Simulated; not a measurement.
**MgO (Fm-3m): Sn_Mg, q = −1**

Wanted: the geometry of Sn_Mg at charge −1 in MgO (Fm-3m), and the states that it brings. We take a cell of 54 host atoms with 1 Mg taken out and 1 Sn put in.

Calculated with an electronic-structure code; plane-wave PAW DFT, r2SCAN; relaxation and single points of a defect supercell at fixed charge in a uniform background.

### Step 1. The structure

The cell holds 54 atoms: 26 Mg, 27 O and 1 Sn. Cell: a = 8.925 Å, b = 8.925 Å, c = 8.925 Å, α = 60.0°, β = 60.0°, γ = 60.0°. It derives from MgO (space group Fm-3m). Nearest the centre at fractional (0.667, 0.667, 0.333): Sn51 at 0.00 Å, O28 at 2.10 Å, O44 at 2.10 Å, O32 at 2.10 Å, O34 at 2.10 Å, O46 at 2.10 Å, O50 at 2.10 Å, Mg9 at 2.98 Å. The cell carries charge −1.

Screening for the image-charge correction: ε∞ = 3.24, ε0 = 10.37, from a response run on this crystal (DFPT, PBEsol) at that run's own cell.

The cell's shortest repeat is 8.9 Å.

The total moment is held at 1 μB.

### Step 2. Relaxation, r2SCAN

Each atom starts 0.05 Å or so off its site in a random direction: a symmetric start keeps its symmetry, and would miss off-centre moves and Jahn–Teller distortions. Forces are taken at one point at (¼, ¼, ¼). The cell holds 1 electron more than the neutral one, with a uniform background that keeps it neutral on the whole. The electron count is odd, so at least one spin is unpaired; this run locks the moment at 1 μB.

File qm1_M1.relax/input.yaml:

```yaml
crystal:
  lattice:
    - [0.0, 6.31124291, 6.31124291]
    - [6.31124291, 0.0, 6.31124291]
    - [6.31124291, 6.31124291, 0.0]
  atoms:
    - { symbol: Mg, position: [0.0, 0.0, 0.0] }
    - { symbol: O, position: [0.16666667, 0.16666667, 0.16666667] }
    - { symbol: Mg, position: [0.0, 0.0, 0.33333333] }
    - { symbol: O, position: [0.16666667, 0.16666667, 0.5] }
    - { symbol: Mg, position: [0.0, 0.0, 0.66666667] }
    - { symbol: O, position: [0.16666667, 0.16666667, 0.83333333] }
    - { symbol: Mg, position: [0.0, 0.33333333, 0.0] }
    - { symbol: O, position: [0.16666667, 0.5, 0.16666667] }
    - { symbol: Mg, position: [0.0, 0.33333333, 0.33333333] }
    - { symbol: O, position: [0.16666667, 0.5, 0.5] }
    - { symbol: Mg, position: [0.0, 0.33333333, 0.66666667] }
    - { symbol: O, position: [0.16666667, 0.5, 0.83333333] }
    - { symbol: Mg, position: [0.0, 0.66666667, 0.0] }
    - { symbol: O, position: [0.16666667, 0.83333333, 0.16666667] }
    - { symbol: Mg, position: [0.0, 0.66666667, 0.33333333] }
    - { symbol: O, position: [0.16666667, 0.83333333, 0.5] }
    - { symbol: Mg, position: [0.0, 0.66666667, 0.66666667] }
    - { symbol: O, position: [0.16666667, 0.83333333, 0.83333333] }
    - { symbol: Mg, position: [0.33333333, 0.0, 0.0] }
    - { symbol: O, position: [0.5, 0.16666667, 0.16666667] }
    - { symbol: Mg, position: [0.33333333, 0.0, 0.33333333] }
    - { symbol: O, position: [0.5, 0.16666667, 0.5] }
    - { symbol: Mg, position: [0.33333333, 0.0, 0.66666667] }
    - { symbol: O, position: [0.5, 0.16666667, 0.83333333] }
    - { symbol: Mg, position: [0.33333333, 0.33333333, 0.0] }
    - { symbol: O, position: [0.5, 0.5, 0.16666667] }
    - { symbol: Mg, position: [0.33333333, 0.33333333, 0.33333333] }
    - { symbol: O, position: [0.5, 0.5, 0.5] }
    - { symbol: Mg, position: [0.33333333, 0.33333333, 0.66666667] }
    - { symbol: O, position: [0.5, 0.5, 0.83333333] }
    - { symbol: Mg, position: [0.33333333, 0.66666667, 0.0] }
    - { symbol: O, position: [0.5, 0.83333333, 0.16666667] }
    - { symbol: Mg, position: [0.33333333, 0.66666667, 0.33333333] }
    - { symbol: O, position: [0.5, 0.83333333, 0.5] }
    - { symbol: Mg, position: [0.33333333, 0.66666667, 0.66666667] }
    - { symbol: O, position: [0.5, 0.83333333, 0.83333333] }
    - { symbol: Mg, position: [0.66666667, 0.0, 0.0] }
    - { symbol: O, position: [0.83333333, 0.16666667, 0.16666667] }
    - { symbol: Mg, position: [0.66666667, 0.0, 0.33333333] }
    - { symbol: O, position: [0.83333333, 0.16666667, 0.5] }
    - { symbol: Mg, position: [0.66666667, 0.0, 0.66666667] }
    - { symbol: O, position: [0.83333333, 0.16666667, 0.83333333] }
    - { symbol: Mg, position: [0.66666667, 0.33333333, 0.0] }
    - { symbol: O, position: [0.83333333, 0.5, 0.16666667] }
    - { symbol: Mg, position: [0.66666667, 0.33333333, 0.33333333] }
    - { symbol: O, position: [0.83333333, 0.5, 0.5] }
    - { symbol: Mg, position: [0.66666667, 0.33333333, 0.66666667] }
    - { symbol: O, position: [0.83333333, 0.5, 0.83333333] }
    - { symbol: Mg, position: [0.66666667, 0.66666667, 0.0] }
    - { symbol: O, position: [0.83333333, 0.83333333, 0.16666667] }
    - { symbol: Sn, position: [0.66666667, 0.66666667, 0.33333333] }
    - { symbol: O, position: [0.83333333, 0.83333333, 0.5] }
    - { symbol: Mg, position: [0.66666667, 0.66666667, 0.66666667] }
    - { symbol: O, position: [0.83333333, 0.83333333, 0.83333333] }
  host:
    repeats: [3, 3, 3]
    atoms:
      - { symbol: Mg, position: [0.0, 0.0, 0.0] }
      - { symbol: O, position: [0.5, 0.5, 0.5] }
total_charge: -1
basis:
  ecutwfc: 500
  xc_grid: 2
hamiltonian:
  xc: r2scan
  pseudopotentials: { kind: paw, paw: { folder: soft_1 } }
kpoints:
  mp_grid: { grid: [1, 1, 1], shift: [0.25, 0.25, 0.25] }
magnetization:
  spin_polarized: true
  initial_magnetization: 1
  spin_locking: { lock_magnetization: hard }
scf:
  occupations: { method: fixed }
  max_iter: 100
output:
  forces: true
  charged_corrections:
    epsilon: 3.24
    static_epsilon: 10.37
    defect_position: [0.666667, 0.666667, 0.333333]
relax:
  f_tol: 0.02
  max_steps: 80
  random_displacement: { amplitude: 0.05, seed: 3787 }
checkpoint:
  write: "../qm1_M1.relax.run"
  compress: false
  write_wavefunctions: true
  write_every: 100000
```

The run is started by

```sh
> dft run input.yaml --threads 4 --pin off --max-ram 7536MiB --backend cpu --events-out ev --progress --plain --runs-dir out
```

Numbers of over 12 decimals in the logs are rounded to 6 here.

The log of the run:

```text
[... repeated set-up lines and file paths are left out, and long positions are rounded to six places ...]
Warning: This run holds its total moment fixed (magnetization.spin_locking.lock_magnetization: hard) and mixes its density by anderson or broyden (scf.mixing.algorithm, typed or taken by auto). [...]
Engine: dft, aarch64-unknown-linux-gnu
Pseudopotentials: kind: paw
Pseudopotential: Mg, paw, valence charge 10, recommended cutoff 500 eV (meta_gga), soft_1/Mg.paw
Pseudopotential: O, paw, valence charge 6, recommended cutoff 500 eV (meta_gga), soft_1/O.paw
Pseudopotential: Sn, paw, valence charge 14, recommended cutoff 500 eV (meta_gga), soft_1/Sn.paw
Functional definition: r2SCAN
  parameter k0 = 0.174
  parameter k1 = 0.065
  parameter a1 = 4.9479
  exchange = r2scan_x(k0 = k0, k1 = k1, a1 = a1)
  correlation = r2scan_c
Crystal: 54 atoms, lattice volume = 502.776 Å³
Basis set: ecut = 500 eV, 12675 PW (Γ), exchange–correlation on 144×144×144 points (8 copies of the dense FFT grid, shifted against one another)
Bands: 273, of which v1, the nominal top of the filled ones, is band 219 counted from 1 (218 counted from 0)
Symmetry: 1 space group operations
k-points: 1
Non-local potential: Mg, projectors of the file, l = 0: 3, l = 1: 2, l = 2: 1
Non-local potential: O, projectors of the file, l = 0: 2, l = 1: 2, l = 2: 1
Non-local potential: Sn, projectors of the file, l = 0: 2, l = 1: 2, l = 2: 2, l = 3: 1
PAW form: soft (Blöchl's): semilocal exchange-correlation on the pseudo side does not see the compensation charge
PAW frozen core: Mg, regenerated for the run's functional (the file was generated under x = pbe(κ = 0.804, μ = 0.219515), c = pbe(β = 0.066725))
PAW frozen core: O, regenerated for the run's functional (the file was generated under x = pbe(κ = 0.804, μ = 0.219515), c = pbe(β = 0.066725))
PAW frozen core: Sn, regenerated for the run's functional (the file was generated under x = pbe(κ = 0.804, μ = 0.219515), c = pbe(β = 0.066725))
PAW one-centre angular grid: Mg, 302 points (default); XC on 224 Gauss nodes
PAW one-centre angular grid: O, 302 points (default); XC on 160 Gauss nodes
PAW one-centre angular grid: Sn, 590 points (default); XC on 160 Gauss nodes
Initial density: superposition of atomic densities (chi_scale 0.1, normalization cell, long waves kept (reshape's long-wave potential 0.08 eV rms))
Starting moments: Σ|m| = 1 μB on 54 of 54 sites
Initial wavefunctions: pseudopotential atomic-orbital guess
Functional: x = r2scan, c = r2scan; τ floored in thin density (d = 2e-4 eV/Å³)
SCF iter   1: F=—  HF=-71530.732460 eV  |F-HF|=—  |Δ(HF+E_count)|=         —  Δρ=3.84e-2 (↑3.44e-2 ↓3.84e-2)  dr2=1.58e1  dr2_τ=5.08e-1  dr2_m=4.27e-2  M=1.000 μB ∫|m|=1.008 μB  β_m=1.20  ethr=3.10e-3  ⟨swp⟩=5.0  Hψ=1578  notcnv=0  defer=98
preconditioner: auto → Resta (q_TF=auto, 2.665 Å⁻¹)  ε∞=3.6  [insulator: Δε(μ)=0.706 eV  Ē_g=13.285 eV  n_scr=168 (ndim 8)  ℏωp=21.3 eV  f_vac=0.000  ε∞_Penn≈3.6]
spin=Collinear: Resta preconditioning applied to the charge; magnetization (m = ρ↑ − ρ↓) channel mixes plain (no charge-response kernel on spin).
SCF iter   2: F=—  HF=-71536.430314 eV  |F-HF|=—  |Δ(HF+E_count)|=    5.70e0  Δρ=2.60e-2 (↑2.60e-2 ↓2.54e-2)  dr2=8.13e0  dr2_τ=7.59e-2  dr2_m=1.33e-3  M=1.000 μB ∫|m|=1.072 μB  β_m=1.20  ethr=3.10e-3  ⟨swp⟩=3.0  Hψ=975  notcnv=0  defer=102  κ⁻¹=1.0e0(r=1)
SCF iter   3: F=—  HF=-71539.764469 eV  |F-HF|=—  |Δ(HF+E_count)|=    3.33e0  Δρ=1.03e-2 (↑9.50e-3 ↓1.03e-2)  dr2=1.27e0  dr2_τ=2.31e-2  dr2_m=3.99e-3  M=1.000 μB ∫|m|=1.085 μB  β_m=1.20  ethr=1.86e-3  ⟨swp⟩=3.0  Hψ=855  notcnv=0  defer=103  κ⁻¹=1.2e-1(r=2)
SCF iter   4: F=—  HF=-71540.838836 eV  |F-HF|=—  |Δ(HF+E_count)|=    1.07e0  Δρ=4.34e-3 (↑4.13e-3 ↓4.34e-3)  dr2=1.82e-1  dr2_τ=3.50e-3  dr2_m=1.17e-3  M=1.000 μB ∫|m|=1.063 μB  β_m=1.20  ethr=2.90e-4  ⟨swp⟩=2.0  Hψ=825  notcnv=0  defer=104  κ⁻¹=1.1e-2(r=3)
SCF iter   5: F=—  HF=-71540.932266 eV  |F-HF|=—  |Δ(HF+E_count)|=   9.34e-2  Δρ=1.88e-3 (↑1.88e-3 ↓1.65e-3)  dr2=3.07e-2  dr2_τ=4.96e-4  dr2_m=1.10e-3  M=1.000 μB ∫|m|=1.052 μB  β_m=1.20  ethr=4.17e-5  ⟨swp⟩=2.0  Hψ=894  notcnv=0  defer=104  κ⁻¹=3.6e-3(r=4)
SCF iter   6: F=—  HF=-71540.952648 eV  |F-HF|=—  |Δ(HF+E_count)|=   2.04e-2  Δρ=6.73e-4 (↑6.01e-4 ↓6.73e-4)  dr2=3.96e-3  dr2_τ=8.48e-5  dr2_m=6.56e-5  M=1.000 μB ∫|m|=1.055 μB  β_m=1.20  ethr=7.03e-6  ⟨swp⟩=2.0  Hψ=1025  notcnv=0  defer=105  κ⁻¹=6.8e-4(r=5)
SCF iter   7: F=—  HF=-71540.958682 eV  |F-HF|=—  |Δ(HF+E_count)|=   6.03e-3  Δρ=3.02e-4 (↑3.00e-4 ↓3.02e-4)  dr2=6.15e-4  dr2_τ=2.34e-5  dr2_m=1.05e-5  M=1.000 μB ∫|m|=1.057 μB  β_m=1.20  ethr=9.06e-7  ⟨swp⟩=2.0  Hψ=685  notcnv=0  defer=105  κ⁻¹=5.0e-5(r=6)
SCF iter   8: F=—  HF=-71540.960300 eV  |F-HF|=—  |Δ(HF+E_count)|=   1.62e-3  Δρ=1.57e-4 (↑1.57e-4 ↓1.52e-4)  dr2=1.84e-4  dr2_τ=6.68e-6  dr2_m=8.85e-7  M=1.000 μB ∫|m|=1.056 μB  β_m=1.20  ethr=1.41e-7  ⟨swp⟩=2.0  Hψ=889  notcnv=0  defer=105  κ⁻¹=1.3e-5(r=7)
SCF iter   9: F=—  HF=-71540.960729 eV  |F-HF|=—  |Δ(HF+E_count)|=   4.29e-4  Δρ=4.85e-5 (↑4.85e-5 ↓4.35e-5)  dr2=1.81e-5  dr2_τ=5.89e-7  dr2_m=5.97e-7  M=1.000 μB ∫|m|=1.055 μB  β_m=1.20  ethr=4.21e-8  ⟨swp⟩=2.0  Hψ=889  notcnv=0  defer=105  κ⁻¹=3.1e-6(r=8)
SCF iter  10: F=—  HF=-71540.960754 eV  |F-HF|=—  |Δ(HF+E_count)|=   2.56e-5  Δρ=2.51e-5 (↑2.48e-5 ↓2.51e-5)  dr2=4.93e-6  dr2_τ=9.78e-8  dr2_m=1.86e-8  M=1.000 μB ∫|m|=1.056 μB  β_m=1.20  ethr=2.29e-9  ⟨swp⟩=3.0  Hψ=1428  notcnv=0  κ⁻¹=4.3e-7(r=8)
SCF iter  11: F=-71540.960763 eV  HF=-71540.960762 eV  |F-HF|=1.13e-6  |Δ(HF+E_count)|=   7.76e-6  Δρ=1.08e-5 (↑1.01e-5 ↓1.08e-5)  dr2=8.18e-7  dr2_τ=2.09e-8  dr2_m=3.79e-8  M=1.000 μB ∫|m|=1.056 μB  ethr=1.13e-9  ⟨swp⟩=3.0  Hψ=1426  notcnv=0
SCF 1 converged in 11 iterations: F = -71540.960763 eV  dr2 = 8.18e-7
  greatest PAW one-centre occupation: 1.000 electrons in one spin orbital (limit 2), on the Mg atom at site 16 (counted from 0), in its partial waves of l = 0
relax step   1: F+E_penalty+E_count = -71540.96076320 eV  Δ(F+E_penalty+E_count) = +0.000e0 eV  max|allowed force component| = 4.011e0 eV/Å  Δτ_max = 0.0000 Å  (11 SCF iters, dr2 threshold 1.00e-5 eV, accepted)
[... the SCF cycles and remarks between the steps are left out from here to the last step ...]
relax step   2: F+E_penalty+E_count = -71543.37047746 eV  Δ(F+E_penalty+E_count) = -2.410e0 eV  max|allowed force component| = 1.880e0 eV/Å  Δτ_max = 0.1441 Å  (8 SCF iters, dr2 threshold 1.00e-4 eV, accepted)
[...]
SCF iter   1: F=—  HF=-71544.409397 eV  |F-HF|=—  |Δ(HF+E_count)|=         —  Δρ=1.21e-4 (↑1.21e-4 ↓1.08e-4)  dr2=1.36e-4  dr2_τ=8.77e-4  dr2_m=8.10e-6  M=1.000 μB ∫|m|=1.109 μB  β_m=1.20  ethr=3.26e-7  ⟨swp⟩=4.0  Hψ=1132  notcnv=0  defer=104
SCF iter   2: F=—  HF=-71544.409337 eV  |F-HF|=—  |Δ(HF+E_count)|=   6.01e-5  Δρ=7.72e-5 (↑7.72e-5 ↓7.62e-5)  dr2=8.16e-5  dr2_τ=1.60e-6  dr2_m=7.87e-8  M=1.000 μB ∫|m|=1.109 μB  β_m=1.20  ethr=3.12e-8  ⟨swp⟩=2.0  Hψ=815  notcnv=0  defer=104  κ⁻¹=1.0e0(r=1)
SCF iter   3: F=—  HF=-71544.409911 eV  |F-HF|=—  |Δ(HF+E_count)|=   5.75e-4  Δρ=4.83e-5 (↑4.69e-5 ↓4.83e-5)  dr2=3.15e-5  dr2_τ=5.80e-7  dr2_m=4.22e-8  M=1.000 μB ∫|m|=1.109 μB  β_m=1.20  ethr=1.87e-8  ⟨swp⟩=2.0  Hψ=452  notcnv=0  defer=97  κ⁻¹=1.4e-2(r=2)
SCF iter   4: F=—  HF=-71544.409919 eV  |F-HF|=—  |Δ(HF+E_count)|=   7.15e-6  Δρ=1.23e-5 (↑1.23e-5 ↓1.16e-5)  dr2=2.13e-6  dr2_τ=2.53e-8  dr2_m=3.59e-8  M=1.000 μB ∫|m|=1.109 μB  β_m=1.20  ethr=7.21e-9  ⟨swp⟩=2.0  Hψ=886  notcnv=0  defer=97  κ⁻¹=6.1e-4(r=3)
SCF iter   5: F=—  HF=-71544.409919 eV  |F-HF|=—  |Δ(HF+E_count)|=   3.14e-7  Δρ=6.33e-6 (↑6.26e-6 ↓6.33e-6)  dr2=6.39e-7  dr2_τ=9.78e-9  dr2_m=7.32e-9  M=1.000 μB ∫|m|=1.109 μB  β_m=1.20  ethr=4.86e-10  ⟨swp⟩=2.0  Hψ=654  notcnv=0  defer=97  κ⁻¹=5.0e-4(r=4)
SCF iter   6: F=—  HF=-71544.409919 eV  |F-HF|=—  |Δ(HF+E_count)|=   1.46e-7  Δρ=3.26e-6 (↑3.13e-6 ↓3.26e-6)  dr2=1.43e-7  dr2_τ=2.14e-9  dr2_m=1.44e-9  M=1.000 μB ∫|m|=1.109 μB  β_m=1.20  ethr=1.46e-10  ⟨swp⟩=2.0  Hψ=670  notcnv=0  defer=97  κ⁻¹=7.8e-5(r=5)
SCF iter   7: F=-71544.409919 eV  HF=-71544.409919 eV  |F-HF|=1.16e-8  |Δ(HF+E_count)|=   4.05e-8  Δρ=1.63e-6 (↑1.63e-6 ↓1.52e-6)  dr2=2.74e-8  dr2_τ=6.92e-10  dr2_m=3.85e-10  M=1.000 μB ∫|m|=1.109 μB  ethr=2.29e-11  ⟨swp⟩=4.0  Hψ=1405  notcnv=0
SCF 9 converged in 7 iterations: F = -71544.409919 eV  dr2 = 2.74e-8
relax step   9: F+E_penalty+E_count = -71544.40991903 eV  Δ(F+E_penalty+E_count) = -4.985e-4 eV  max|allowed force component| = 7.987e-3 eV/Å  Δτ_max = 0.0031 Å  (7 SCF iters, accepted)
NSCF: frozen V_eff on 1 k-points
the band table was solved once a step of the walk had ended and its energy, with any forces and stress, was formed, with the checks that follow a solve (2265 applications of the Hamiltonian). They found nothing against the state; [...]
iter 1 solved again at ethr=6.27e-12 eV; its pass at ethr=3.10e-3 eV (dr2=2.74e-8 eV) is discarded
SCF iter   1: F=—  HF=-71544.409919 eV  |F-HF|=—  |Δ(HF+E_count)|=         —  Δρ=1.63e-6 (↑1.63e-6 ↓1.52e-6)  dr2=2.74e-8  dr2_τ=6.93e-10  dr2_m=3.83e-10  M=1.000 μB ∫|m|=1.109 μB  β_m=1.20  ethr=6.27e-12  ⟨swp⟩=1.0  Hψ=1516  notcnv=0
SCF iter   2: F=-71544.409919 eV  HF=-71544.409919 eV  |F-HF|=6.17e-9  |Δ(HF+E_count)|=   7.97e-9  Δρ=1.17e-6 (↑1.15e-6 ↓1.17e-6)  dr2=1.60e-8  dr2_τ=3.21e-10  dr2_m=1.26e-11  M=1.000 μB ∫|m|=1.109 μB  ethr=6.27e-12  ⟨swp⟩=3.0  Hψ=1156  notcnv=0
SCF 10 converged in 2 iterations: F = -71544.409919 eV  dr2 = 1.60e-8
NSCF: frozen V_eff on 1 k-points
the band table was solved once a step of the walk had ended and its energy, with any forces and stress, was formed, with the checks that follow a solve (1608 applications of the Hamiltonian). They found nothing against the state; [...]
SCF converged after 2 iterations
Stability not checked: this state was not tested for a lower state beside it, because the mixer in use, unlike msr1, does not test its closes by its own steps (another_mixer; see scf.mixing.algorithm and scf.lower_state_search)
Magnetization: 1.0000 μB (219.0000 up, 218.0000 down)
Absolute magnetization: 1.1134 μB (∫|ρ↑−ρ↓|, with the PAW one-centre terms)
Spin contamination: 0.0071 ħ² per cell (⟨S²⟩ above its minimum at these occupations)
Per-site moments (μB) at R_I (Å): [(0.00122566, 0.791170), (0.00180172, 0.856357), (0.000815636, 0.864674), [... 51 left out ...]
Free energy (F): -71544.409919 eV
Harris-Foulkes:  -71544.409919 eV  (|F-HF|=6.17e-9)
Internal energy: -71544.409919 eV  (E = F + TS)
E sigma→0 (E₀):  -71544.409919 eV
Fermi energy:    13.654631 (↑ 13.654631, ↓ 11.381396) eV
--- Per-component energies (eV) ---
  E_band       = -8033.073120
  E_kinetic    = 6737.541663
  E_local      = -44814.434092  (includes V_loc(G=0)·N_el)
  E_nonlocal   = 6616.257105
  E_hartree    = 15071.181598
  E_xc         = -2771.415399
  E_vxc        = -3910.586038  (∫ρ·V_xc dr)
  E_paw        = -16757.105271  (= ΣΔE_a)
  E_vpaw       = -3053.329727  (= ΣTr[D̂ρ^β])
  E_aug_tail   = 0.007639  (compensation charges beyond the density's cutoff)
  E_vtau       = 249.107589  (kinetic-family band-sum trace: ∫τ·v_τ [+ j·A + Jᵃ·Aᵃ] dr)
  E_ewald      = -35625.634663
  E_core_change = -0.808499  (= ΣΔE_core)
  E_smearing   = -0.000000  (= −TS)
  E_closure    = 0.000000  (closes the sum)
  E_deformation_potential = -18.734977  (in the stress; not in F)
  Σ components = -71544.409919   (vs F -71544.409919, Δ=0.00e0)
--- Forces (eV/Å), atoms counted from 1 ---
  atom   1  Mg     0.00265931     0.00286661    -0.00502161
  atom   2  O     -0.00083314    -0.00183555     0.00162447
  [... 25 atoms left out ...]
  atom  28  O     -0.00372082     0.00196656     0.00525161
  [... 3 atoms left out ...]
  atom  32  O      0.00145596     0.00711932     0.00192160
  [... 1 atom left out ...]
  atom  34  O     -0.00727916     0.00031073     0.00240026
  atom  35  Mg     0.00038340     0.00061874    -0.00032249
  [... 8 atoms left out ...]
  atom  44  O      0.00341755     0.00213766    -0.00398900
  [... 1 atom left out ...]
  atom  46  O     -0.00088559    -0.00501062    -0.00222714
  atom  47  Mg    -0.00078257     0.00097038     0.00261990
  [... 2 atoms left out ...]
  atom  50  O      0.00105332    -0.00037178    -0.00492873
  atom  51  Sn     0.00104010     0.00038895     0.00086016
  [... 1 atom left out ...]
  atom  53  Mg     0.00060901     0.00388614     0.00187932
  [... 1 atom left out ...]
  max |Σ_I F_I| component: 2.45e-2 eV/Å
--- Charged-cell corrections in eV (Makov–Payne, q = -1.000 e, ε = 10.370) ---
  F (periodic)     = -71544.409919  (uncorrected; the corrections below are reported, never added to it)
  E_corr1          = +0.252188  (monopole, q²α_M/2εL)
  F Makov-Payne    = -71544.157731  (F + E_corr1; no measured alignment; for a localised charge, not one spread in a band: unchecked)
  no potential alignment in this run, which stands beside a crystal: run the host's input off dft write-host-input, and read the two finished runs by dft place-levels (neither reads a slab, a wire or a sheet, whose cell leaves a vacuum)
--- Band table (eV) ---
  k-point 0 ↑: bands = ["-67.0664", "-67.0652", "-67.0643", "-67.0637", [... 265 left out ...] "21.7409", "21.7415", "21.8468", "21.9702"]
  k-point 0 ↓: bands = ["-67.0629", "-67.0616", "-67.0608", "-67.0602", [... 265 left out ...] "21.7804", "21.7810", "21.8551", "21.9908"]
--- Relaxed structure (9 steps of the walk, 7 accepted, 0 SCFs on fresh bases) ---
  F+E_penalty+E_count = -71544.40991903 eV   max|allowed force component| = 7.987e-3 eV/Å
  atoms:
    - { symbol: Mg, position: [0.003727, 0.002901, -0.003694] }
    - { symbol: O, position: [0.166822, 0.165979, 0.166993] }
    [... 25 atoms left out ...]
    - { symbol: O, position: [0.481922, 0.481293, 0.530856] }
    [... 3 atoms left out ...]
    - { symbol: O, position: [0.482036, 0.863060, 0.148904] }
    [... 1 atom left out ...]
    - { symbol: O, position: [0.470035, 0.851170, 0.518940] }
    - { symbol: Mg, position: [0.328830, 0.666224, 0.672044] }
    [... 8 atoms left out ...]
    - { symbol: O, position: [0.864004, 0.481337, 0.148808] }
    [... 1 atom left out ...]
    - { symbol: O, position: [0.852005, 0.469371, 0.518791] }
    - { symbol: Mg, position: [0.666963, 0.328067, 0.672046] }
    [... 2 atoms left out ...]
    - { symbol: O, position: [0.852035, 0.851098, 0.136960] }
    - { symbol: Sn, position: [0.667028, 0.666151, 0.333842] }
    [... 1 atom left out ...]
    - { symbol: Mg, position: [0.666640, 0.665893, 0.665983] }
    [... 1 atom left out ...]
```

Elapsed: 4.9 min, on 4 threads of Arm Neoverse V1, shared host; peak memory 2.5 GiB.

The steps of the relaxation:

```
step  energy less that of the first step (eV)  largest force component (eV/Å)
   1                                   0.0000                          4.0107
   2                                  -2.4097                          1.8804
   3                                  -3.2220                          0.2078
   4                                  -3.3105                          0.4286
   5                                  -2.7501                          1.0591
   6                                  -3.4094                          0.3032
   7                                  -3.4049                          0.3730
   8                                  -3.4487                          0.0321
   9                                  -3.4492                          0.0080
```

Relaxation steps 5, 7 were tried and not accepted.

The atoms that moved most (Å, from the sites as typed, ahead of the random displacement, the mean shift of all atoms taken out):

```
atom      dx      dy      dz  length
 O34   0.232  -0.075  -0.076   0.255
 O28   0.076   0.075  -0.231   0.255
 O44  -0.231   0.075   0.077   0.255
 O50  -0.076  -0.075   0.231   0.254
 O32   0.075  -0.231   0.075   0.254
 O46  -0.075   0.231  -0.075   0.254
Mg13  -0.031   0.000   0.031   0.044
Mg23   0.043  -0.005  -0.006   0.044
```

The largest force component ends at 0.0080 eV/Å, within the tolerance of 0.02 eV/Å. The energy fell by 3.45 eV, counted from the randomly displaced start.

Neighbours of Sn51 at the end:

```
atom  distance (Å)
 O44         2.337
 O46         2.337
 O32         2.337
 O50         2.337
 O28         2.337
 O34         2.338
Mg49         2.961
Mg33         2.961
Mg45         2.961
Mg39         2.961
Mg53         2.962
Mg15         2.962
Mg47         3.018
 Mg9         3.018
Mg21         3.018
Mg37         3.018
```

(Part 1 of 2 ends here.)

[Logs are printed without paths, hosts, clocks, repeated set-up lines and the standing remarks that a program may print on its own settings, such as how far it seeks lower states.]

[Hosts, paths, dates, database ids (printed as entryN), source tags and the programs' standing remarks are cut or masked in the printed files.]

[A defect's name tells the site on which it was built; relaxed atoms can leave that site.]

[For some hosts the program warned that the k-mesh of the response run may be too coarse for force constants and the static dielectric constant; such warnings are not shown here.]
